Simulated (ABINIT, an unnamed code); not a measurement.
# A GW chain in ABINIT: AlHO2 (Pmn2_1), part 2 of 3

Wanted: ground state, empty states, screening and self-energy for AlHO2 (Pmn2_1).

ABINIT 10.8.3; LDA and many-body steps on it, plane waves. Known limits of the many-body steps: not at the basis limit; coarse k mesh.

So far. Step 2 (Ground state): The gap is direct, at Γ.

## 3. Bands along the symmetry lines

Level of this step: DFT, LDA, plane waves, norm-conserving pseudopotentials (ABINIT).

The cheap functional maps the bands first; the places of the edges decide which points the dearer methods must see.

Contents of run.abi:

```
acell 3*1.0 Angstrom
rprim 
  2.832030000000 0.000000000000 0.000000000000
  0.000000000000 4.224170000000 0.000000000000
  0.000000000000 0.000000000000 4.712470000000
ntypat 3
znucl 13 1 8
natom 8
typat 1 1 2 2 3 3 3 3
xred 
  0.000000000000 0.725100000000 0.000000000000
  0.500000000000 0.274900000000 0.500000000000
  0.000000000000 0.800200000000 0.483400000000
  0.500000000000 0.199800000000 0.983400000000
  0.000000000000 0.501300000000 0.656000000000
  0.500000000000 0.498700000000 0.156000000000
  0.000000000000 0.000800000000 0.353000000000
  0.500000000000 0.999200000000 0.853000000000
pp_dirpath "pseudos"
pseudos "Al.upf, H.upf, O.upf"
ecut 36
iscf -2
irdden 1
kptopt 0
nkpt 52
kpt 
  0.00000000 0.00000000 0.00000000
  0.12500000 0.00000000 0.00000000
  0.25000000 0.00000000 0.00000000
  0.37500000 0.00000000 0.00000000
  0.50000000 0.00000000 0.00000000
  0.50000000 0.12500000 0.00000000
  0.50000000 0.25000000 0.00000000
  0.50000000 0.37500000 0.00000000
  0.50000000 0.50000000 0.00000000
  0.37500000 0.50000000 0.00000000
  0.25000000 0.50000000 0.00000000
  0.12500000 0.50000000 0.00000000
  0.00000000 0.50000000 0.00000000
  0.00000000 0.37500000 0.00000000
  0.00000000 0.25000000 0.00000000
  0.00000000 0.12500000 0.00000000
  0.00000000 0.00000000 0.00000000
  0.00000000 0.00000000 0.12500000
  0.00000000 0.00000000 0.25000000
  0.00000000 0.00000000 0.37500000
  0.00000000 0.00000000 0.50000000
  0.12500000 0.00000000 0.50000000
  0.25000000 0.00000000 0.50000000
  0.37500000 0.00000000 0.50000000
  0.50000000 0.00000000 0.50000000
  0.50000000 0.12500000 0.50000000
  0.50000000 0.25000000 0.50000000
  0.50000000 0.37500000 0.50000000
  0.50000000 0.50000000 0.50000000
  0.37500000 0.50000000 0.50000000
  0.25000000 0.50000000 0.50000000
  0.12500000 0.50000000 0.50000000
  0.00000000 0.50000000 0.50000000
  0.00000000 0.37500000 0.50000000
  0.00000000 0.25000000 0.50000000
  0.00000000 0.12500000 0.50000000
  0.00000000 0.00000000 0.50000000
  0.50000000 0.00000000 0.00000000
  0.50000000 0.00000000 0.12500000
  0.50000000 0.00000000 0.25000000
  0.50000000 0.00000000 0.37500000
  0.50000000 0.00000000 0.50000000
  0.00000000 0.50000000 0.00000000
  0.00000000 0.50000000 0.12500000
  0.00000000 0.50000000 0.25000000
  0.00000000 0.50000000 0.37500000
  0.00000000 0.50000000 0.50000000
  0.50000000 0.50000000 0.00000000
  0.50000000 0.50000000 0.12500000
  0.50000000 0.50000000 0.25000000
  0.50000000 0.50000000 0.37500000
  0.50000000 0.50000000 0.50000000
istwfk *1
nband 23
nbdbuf 2
tolwfr 1e-08
nstep 40
prtwf 0
prtvol 0
indata_prefix "in"
outdata_prefix "out"
tmpdata_prefix "tmp"
```

The run is started by

```console
OMP_NUM_THREADS=1 mpirun -n 4 abinit run.abi > log
```

Numbers of over 12 decimals in the logs are rounded to 6 here.

The program printed:

```text
.Version 10.8.3 of ABINIT. v10.8.2 released Aug 2026.

 Symmetries : space group Pm n 2_1 (# 31); Bravais oP (primitive ortho.)
[... echo of the input left out ...]
== DATASET  1 ==================================================================
-   mpi_nproc: 4, omp_nthreads: 1 (-1 if OMP is not activated)

--- !DatasetInfo
iteration_state: {dtset: 1, }
dimensions: {natom: 8, nkpt: 52, mband: 23, nsppol: 1, nspinor: 1, nspden: 1, mpw: 3952, }
cutoff_energies: {ecut:  36.0, pawecutdg:  -1.0, }
electrons: {nelect:   3.20000000E+01, charge:   0.00000000E+00, occopt:   1.00000000E+00, tsmear:   1.00000000E-02, }

 Real(R)+Recip(G) space primitive vectors, cartesian coordinates (Bohr,Bohr^-1):
 R(1)=  5.3517611  0.0000000  0.0000000  G(1)=  0.1868544  0.0000000  0.0000000
 R(2)=  0.0000000  7.9825244  0.0000000  G(2)=  0.0000000  0.1252737  0.0000000
 R(3)=  0.0000000  0.0000000  8.9052777  G(3)=  0.0000000  0.0000000  0.1122930
 Unit cell volume ucvol=  3.8043848E+02 bohr^3
 Angles (23,13,12)=  9.00000000E+01  9.00000000E+01  9.00000000E+01 degrees

 getcut: wavevector=  0.0000  0.0000  0.0000  ngfft=  30  45  50
         ecut(hartree)=     36.000   => boxcut(ratio)=   2.04078

--- Pseudopotential description ------------------------------------------------
- Al Generated using ONCVPSP code by D. R. Hamann
- 13.00000   3.00000  180309                  znucl, zion, pspdat
12 -1012 2 -1 1854                            pspcod,pspxc,lmax,lloc,mmax
     nproj     2     2     2
  pspatm : epsatm=    0.57439143
         --- l  ekb(1:nproj) -->
             0    5.725870    0.726131
             1    6.190420    0.914022
             2   -4.229503   -0.925599
 pspatm: atomic psp has been read  and splines computed

- H Generated using ONCVPSP code by D. R. Hamann
-  1.00000   1.00000  180309                  znucl, zion, pspdat
12 -1012 1 -1 1180                            pspcod,pspxc,lmax,lloc,mmax
     nproj     2     1     0
  pspatm : epsatm=    0.35439867
         --- l  ekb(1:nproj) -->
[...]
1   -0.275071
 pspatm: atomic psp has been read  and splines computed

- O Generated using ONCVPSP code by D. R. Hamann
-  8.00000   6.00000  201201                  znucl, zion, pspdat
12 -1012 2 -1 926                             pspcod,pspxc,lmax,lloc,mmax
     nproj     2     2     1
  pspatm : epsatm=    6.27558587
         --- l  ekb(1:nproj) -->
[...]
2   -1.033686
 pspatm: atomic psp has been read  and splines computed

--------------------------------------------------------------------------------

================================================================================
 prteigrs : about to open file out_EIG
 Non-SCF case, kpt    1 (  0.00000  0.00000  0.00000), residuals and eigenvalues=
  5.66E-09  5.35E-09  3.07E-09  2.77E-09  4.85E-09  7.35E-09  2.34E-09  8.71E-09
[...]
5.2998E-01  5.2998E-01  6.1476E-01  6.1476E-01  6.6369E-01

--- !ResultsGS
iteration_state: {dtset: 1, }
comment   : Summary of ground state results
lattice_vectors:
- [  5.3517611,   0.0000000,   0.0000000, ]
- [  0.0000000,   7.9825244,   0.0000000, ]
- [  0.0000000,   0.0000000,   8.9052777, ]
lattice_lengths: [   5.35176,    7.98252,    8.90528, ]
lattice_angles: [ 90.000,  90.000,  90.000, ] # degrees, (23, 13, 12)
lattice_volume:   3.8043848E+02
convergence: {deltae:  0.000E+00, res2:  0.000E+00, residm:  9.977E-09, diffor:  0.000E+00, }
etotal    :  -7.23046767E+01
entropy   :   0.00000000E+00
fermie    :   1.64908941E-01
cartesian_stress_tensor: null
pressure_GPa: null
xred      :
- [  0.0000E+00,   7.2510E-01,   0.0000E+00, Al]
- [  5.0000E-01,   2.7490E-01,   5.0000E-01, Al]
- [  0.0000E+00,   8.0020E-01,   4.8340E-01,  H]
- [  5.0000E-01,   1.9980E-01,   9.8340E-01,  H]
- [  0.0000E+00,   5.0130E-01,   6.5600E-01,  O]
- [  5.0000E-01,   4.9870E-01,   1.5600E-01,  O]
- [  0.0000E+00,   8.0000E-04,   3.5300E-01,  O]
- [  5.0000E-01,   9.9920E-01,   8.5300E-01,  O]
cartesian_forces: null
force_length_stats: {min: null, max: null, mean: null, }

 Integrated electronic density in atomic spheres:
 ------------------------------------------------
 Atom  Sphere_radius  Integrated_density
[...]
================================================================================

 ----iterations are completed or convergence reached----

 Mean square residual over all n,k,spin=   55.383E-10; max=  99.769E-10
 reduced coordinates (array xred) for    8 atoms
[...]
0.000000000000      0.000800000000      0.353000000000
       0.500000000000      0.999200000000      0.853000000000

 cartesian coordinates (angstrom) at end:
    1      0.000000     3.062946     0.000000
    2      1.416015     1.161224     2.356235
    3      0.000000     3.380181     2.278008
[...]
7      0.000000     0.00337934     1.663502
    8      1.416015     4.220791     4.019737
 length scales=  1.889726125908  1.889726125908  1.889726125908 bohr
              =  1.000000000000  1.000000000000  1.000000000000 angstroms
 prteigrs : about to open file out_EIG
 Eigenvalues (hartree) for nkpt=  52  k points:
 kpt#   1, nband= 23, wtk=  1.00000, kpt=  0.0000  0.0000  0.0000 (reduced coord)
[...]
kpt#   2, nband= 23, wtk=  1.00000, kpt=  0.1250  0.0000  0.0000 (reduced coord)
[...]
kpt#   3, nband= 23, wtk=  1.00000, kpt=  0.2500  0.0000  0.0000 (reduced coord)
[...]
kpt#  51, nband= 23, wtk=  1.00000, kpt=  0.5000  0.5000  0.3750 (reduced coord)
[...]
0.51606    0.51606    0.53554    0.53554    0.61837    0.61837    0.66653
 kpt#  52, nband= 23, wtk=  1.00000, kpt=  0.5000  0.5000  0.5000 (reduced coord)
  -0.48575   -0.48575   -0.43443   -0.43443   -0.07793   -0.07793   -0.06828   -0.06828
   0.05084    0.05084    0.08933    0.08933    0.09176    0.09176    0.13710    0.13710
   0.51064    0.51064    0.52998    0.52998    0.61476    0.61476    0.66369

== END DATASET(S) ==============================================================
================================================================================

 -outvars: echo values of variables after computation  --------
            nband          23
             nkpt          52
          spgroup          31
 [... the other variables as echoed above ...]

 Calculation completed.
```

Numbers from this step:

```yaml
gap: 6.012 eV
k_of_the_valence_top: 0, 0, 0
k_of_the_conduction_bottom: 0, 0, 0
least_direct_gap: 6.012 eV
```

The gap is 6.012 eV, as in the run before at this level.

Electronic bands along the path, in eV, zero at the top of the highest filled band:

| point | band 13 | band 14 | band 15 | band 16 | band 17 | band 18 | band 19 | band 20 |
| --- | --- | --- | --- | --- | --- | --- | --- | --- |
| Γ | -1.03 | -0.58 | -0.22 | 0.00 | 6.01 | 8.97 | 9.11 | 10.57 |
| halfway | -2.29 | -1.80 | -0.51 | -0.47 | 8.05 | 10.43 | 11.19 | 11.23 |
| X | -2.29 | -2.29 | -1.19 | -1.19 | 10.57 | 10.57 | 10.96 | 10.96 |
| halfway | -2.29 | -2.29 | -0.73 | -0.73 | 10.61 | 10.61 | 11.18 | 11.18 |
| S | -1.68 | -1.68 | -0.61 | -0.61 | 10.61 | 10.61 | 11.18 | 11.18 |
| halfway | -1.47 | -1.37 | -1.16 | -0.18 | 9.63 | 10.06 | 10.39 | 10.71 |
| Y | -1.44 | -0.98 | -0.74 | -0.06 | 8.23 | 8.66 | 8.95 | 9.05 |
| halfway | -1.30 | -1.08 | -0.64 | -0.06 | 7.02 | 8.88 | 9.32 | 9.36 |
| Γ | -1.03 | -0.58 | -0.22 | 0.00 | 6.01 | 8.97 | 9.11 | 10.57 |
| halfway | -0.94 | -0.78 | -0.58 | -0.41 | 6.92 | 9.29 | 9.94 | 10.35 |
| Z | -0.93 | -0.93 | -0.73 | -0.73 | 8.59 | 8.59 | 10.79 | 10.79 |
| halfway | -1.51 | -1.51 | -0.77 | -0.77 | 9.60 | 9.60 | 11.24 | 11.24 |
| U | -1.67 | -1.67 | -0.66 | -0.66 | 9.76 | 9.76 | 9.98 | 9.98 |
| halfway | -1.50 | -1.50 | -0.67 | -0.67 | 8.98 | 8.98 | 10.18 | 10.18 |
| R | -1.99 | -1.99 | -0.76 | -0.76 | 9.41 | 9.41 | 9.93 | 9.93 |
| halfway | -1.87 | -1.87 | -0.79 | -0.79 | 9.92 | 9.92 | 10.34 | 10.34 |
| T | -1.30 | -1.30 | -1.05 | -1.05 | 9.37 | 9.37 | 9.65 | 9.65 |
| halfway | -0.93 | -0.93 | -0.79 | -0.79 | 8.67 | 8.67 | 10.86 | 10.86 |
| Z | -0.93 | -0.93 | -0.73 | -0.73 | 8.59 | 8.59 | 10.79 | 10.79 |
| jump to X | -2.29 | -2.29 | -1.19 | -1.19 | 10.57 | 10.57 | 10.96 | 10.96 |
| halfway | -1.80 | -1.80 | -1.00 | -1.00 | 10.30 | 10.30 | 10.61 | 10.61 |
| U | -1.67 | -1.67 | -0.66 | -0.66 | 9.76 | 9.76 | 9.98 | 9.98 |
| jump to Y | -1.44 | -0.98 | -0.74 | -0.06 | 8.23 | 8.66 | 8.95 | 9.05 |
| halfway | -1.38 | -1.14 | -0.91 | -0.45 | 8.69 | 9.14 | 9.25 | 9.28 |
| T | -1.30 | -1.30 | -1.05 | -1.05 | 9.37 | 9.37 | 9.65 | 9.65 |
| jump to S | -1.68 | -1.68 | -0.61 | -0.61 | 10.61 | 10.61 | 11.18 | 11.18 |

## 4. Empty states on the mesh, 4×2×2 mesh, 115 bands

The sums over transitions need many empty states on a uniform mesh; this step solves for them.

Contents of run.abi:

```
acell 3*1.0 Angstrom
rprim 
  2.832030000000 0.000000000000 0.000000000000
  0.000000000000 4.224170000000 0.000000000000
  0.000000000000 0.000000000000 4.712470000000
ntypat 3
znucl 13 1 8
natom 8
typat 1 1 2 2 3 3 3 3
xred 
  0.000000000000 0.725100000000 0.000000000000
  0.500000000000 0.274900000000 0.500000000000
  0.000000000000 0.800200000000 0.483400000000
  0.500000000000 0.199800000000 0.983400000000
  0.000000000000 0.501300000000 0.656000000000
  0.500000000000 0.498700000000 0.156000000000
  0.000000000000 0.000800000000 0.353000000000
  0.500000000000 0.999200000000 0.853000000000
pp_dirpath "pseudos"
pseudos "Al.upf, H.upf, O.upf"
ecut 36
ngkpt 4 2 2
nshiftk 1
shiftk 0 0 0
kptopt 1
chksymbreak 0
irdden 1
istwfk *1
nband 115
prtvol 0
optdriver 6
gwr_task "HDIAGO"
paral_kgb 0
occopt 1
indata_prefix "in"
outdata_prefix "out"
tmpdata_prefix "tmp"
```

The program printed:

```text
[banner, memory and clock lines left out]
.Version 10.8.3 of ABINIT. v10.8.2 released Aug 2026.

 Symmetries : space group Pm n 2_1 (# 31); Bravais oP (primitive ortho.)
[... echo of the input left out ...]
== DATASET  1 ==================================================================
-   mpi_nproc: 4, omp_nthreads: 1 (-1 if OMP is not activated)

--- !DatasetInfo
iteration_state: {dtset: 1, }
dimensions: {natom: 8, nkpt: 12, mband: 115, nsppol: 1, nspinor: 1, nspden: 1, mpw: 3944, }
cutoff_energies: {ecut:  36.0, pawecutdg:  -1.0, }
electrons: {nelect:   3.20000000E+01, charge:   0.00000000E+00, occopt:   1.00000000E+00, tsmear:   1.00000000E-02, }

.Using double precision arithmetic; gwpc =  8

- Reading GS density from: in_DEN

--- Pseudopotential description ------------------------------------------------
- Al Generated using ONCVPSP code by D. R. Hamann
- 13.00000   3.00000  180309                  znucl, zion, pspdat
12 -1012 2 -1 1854                            pspcod,pspxc,lmax,lloc,mmax
     nproj     2     2     2
  pspatm : epsatm=    0.57439143
         --- l  ekb(1:nproj) -->
             0    5.725870    0.726131
             1    6.190420    0.914022
             2   -4.229503   -0.925599
 pspatm: atomic psp has been read  and splines computed

- H Generated using ONCVPSP code by D. R. Hamann
-  1.00000   1.00000  180309                  znucl, zion, pspdat
12 -1012 1 -1 1180                            pspcod,pspxc,lmax,lloc,mmax
     nproj     2     1     0
  pspatm : epsatm=    0.35439867
         --- l  ekb(1:nproj) -->
             0   -1.665338   -0.519510
             1   -0.275071
 pspatm: atomic psp has been read  and splines computed

- O Generated using ONCVPSP code by D. R. Hamann
-  8.00000   6.00000  201201                  znucl, zion, pspdat
12 -1012 2 -1 926                             pspcod,pspxc,lmax,lloc,mmax
     nproj     2     2     1
  pspatm : epsatm=    6.27558587
         --- l  ekb(1:nproj) -->
             0    6.026028    0.816167
             1   -4.798959   -1.172522
             2   -1.033686
 pspatm: atomic psp has been read  and splines computed

   8.62717557E+02                                ecore*ucvol(ha*bohr**3)

 Total charge density [el/Bohr^3]
)     Maximum=    9.6727E-01  at reduced coord.    0.5000    0.0222    0.8000
)     Minimum=    1.0262E-03  at reduced coord.    0.0000    0.7333    0.0000
   Integrated=    3.2000E+01

 === KS gaps after direct diagonalization ===
 Direct band gap semiconductor
 Fundamental gap:     6.011 (eV)
   VBM:     4.487 (eV) at k: [ 0.0000E+00,  0.0000E+00,  0.0000E+00]
   CBM:    10.499 (eV) at k: [ 0.0000E+00,  0.0000E+00,  0.0000E+00]
 Direct gap:         6.011 (eV) at k: [ 0.0000E+00,  0.0000E+00,  0.0000E+00]

== END DATASET(S) ==============================================================

 -outvars: echo values of variables after computation  --------
           etotal      0.0000000000E+00
            nband         115
             nkpt          12
          spgroup          31
 [... the other variables as echoed above ...]

 Calculation completed.
```

Numbers from this step:

```yaml
gap: 6.011 eV
k_of_the_valence_top: 0, 0, 0
k_of_the_conduction_bottom: 0, 0, 0
least_direct_gap: 6.011 eV
k_points_computed: 12
lowest_point_of_the_top_converged_band_above_the_valence_top: 69.8400 eV
```

On this mesh the gap is 6.011 eV.

## 5. Screening, 4×2×2 mesh, 107 bands, screening to 176.9 eV

The RPA dielectric matrix is built and inverted for each q.

This step: RPA screening on LDA, plane waves, norm-conserving pseudopotentials.

run.abi, as its differences from that of step 4:

```diff
@@ -26,10 +26,11 @@
 chksymbreak 0
-irdden 1
 istwfk *1
-nband 115
-prtvol 0
-optdriver 6
-gwr_task "HDIAGO"
-paral_kgb 0
 occopt 1
+irdwfk 1
+optdriver 3
+nband 107
+ecuteps 6.5
+inclvkb 2
+awtr 1
+symchi 1
 indata_prefix "in"
```

The program printed:

```text
.Version 10.8.3 of ABINIT. v10.8.2 released Aug 2026.

 Symmetries : space group Pm n 2_1 (# 31); Bravais oP (primitive ortho.)
[... echo of the input left out ...]
== DATASET  1 ==================================================================
-   mpi_nproc: 4, omp_nthreads: 1 (-1 if OMP is not activated)

--- !DatasetInfo
iteration_state: {dtset: 1, }
dimensions: {natom: 8, nkpt: 12, mband: 107, nsppol: 1, nspinor: 1, nspden: 1, mpw: 3944, }
cutoff_energies: {ecut:  36.0, pawecutdg:  -1.0, }
electrons: {nelect:   3.20000000E+01, charge:   0.00000000E+00, occopt:   1.00000000E+00, tsmear:   1.00000000E-02, }

 SCREENING: Calculation of the susceptibility and dielectric matrices

 Based on a program developped by R.W. Godby, V. Olevano, G. Onida, and L. Reining.
 Incorporated in ABINIT by V. Olevano, G.-M. Rignanese, and M. Torrent.
.Using double precision arithmetic ; gwpc =  8

[... cell and pseudopotentials left out ...]
--------------------------------------------------------------------------------

 ==== K-mesh for the wavefunctions ====
 Number of points in the irreducible wedge :    12
[... list of points left out ...]
 Together with  4 symmetry operations and time-reversal symmetry
 yields    16 points in the full Brillouin Zone.

 ==== Q-mesh for the screening function ====
 Number of points in the irreducible wedge :    12
[... list of points left out ...]
 Together with  4 symmetry operations and time-reversal symmetry
 yields    16 points in the full Brillouin Zone.

 setmesh: FFT mesh size selected  =    24x   32x   36
          total number of points  =        27648

 vcoul_init : cutoff-mode = AUXILIARY_FUNCTION
 q-points for optical limit:   1
     1)      0.000010    0.000020    0.000030

- screening: taking advantage of time-reversal symmetry
- Maximum band index for partially occupied states nbvw = 16
- Remaining bands to be divided among processors   nbcw = 91
- Number of bands treated by each node ~22

 Number of electrons calculated from density =   32.0000; Expected =   32.0000
 average of density, n =  0.084113
 r_s =    1.4158
 omega_plasma =   27.9762 [eV]

 calculating chi0 at frequencies [eV] :
  1    0.000000E+00    0.000000E+00
  2    0.000000E+00    2.797618E+01

--------------------------------------------------------------------------------
  q-point number  1        q = ( 0.000000, 0.000000, 0.000000) [r.l.u.]
--------------------------------------------------------------------------------
[... chi0 elements left out ...]
 For q-point:  0.000010 0.000020 0.000030
  dielectric constant =   3.1208
  dielectric constant without local fields =   3.3472

  Average fulfillment of the sum rule on Im[epsilon] for q-point    1 :     64.10  [%]
[... wings left out ...]
  q-point number  2        q = ( 0.250000, 0.000000, 0.000000) [r.l.u.]
--------------------------------------------------------------------------------
[... chi0 elements left out ...]
  Average fulfillment of the sum rule on Im[epsilon] for q-point    2 :     71.92  [%]

 [... 10 further q-points ...]
```

This step gave:

```yaml
eps_infinity_with_local_fields_on_this_mesh_along_the_program_s_q_direction: 3.121
the_same_without_local_fields: 3.347
plasma_frequency: 27.98 eV
plane_waves_in_the_screening_matrix: 289
```

Local fields lower ε∞ by 7 %. On a Γ-centred mesh this coarse the value itself is usually too large, while a short band sum pulls it down.

[end of part 2 of 3]

[Paths, hosts, dates, memory and timing lines, banners, echoed tables and standing remarks are left out of the program output.]

[Logs are printed without paths, hosts, clocks, repeated set-up lines and the standing remarks that a program may print on its own settings, such as how far it seeks lower states.]

[Runs of the session that timed out or met a known fault of the program may be left out.]

[Hosts, paths, dates, database ids (printed as entryN), source tags and the programs' standing remarks are cut or masked in the printed files.]

[G0W0 gaps are taken among the corrected bands and points alone; a level outside them can change the order at an edge.]

[Where the unnamed code stands beside ABINIT at settings called matched, ABINIT's density can come from a denser mesh and the files from another edition; pairs whose starting gaps differed by over 0.03 eV were left out, so agreement reads better than it is.]
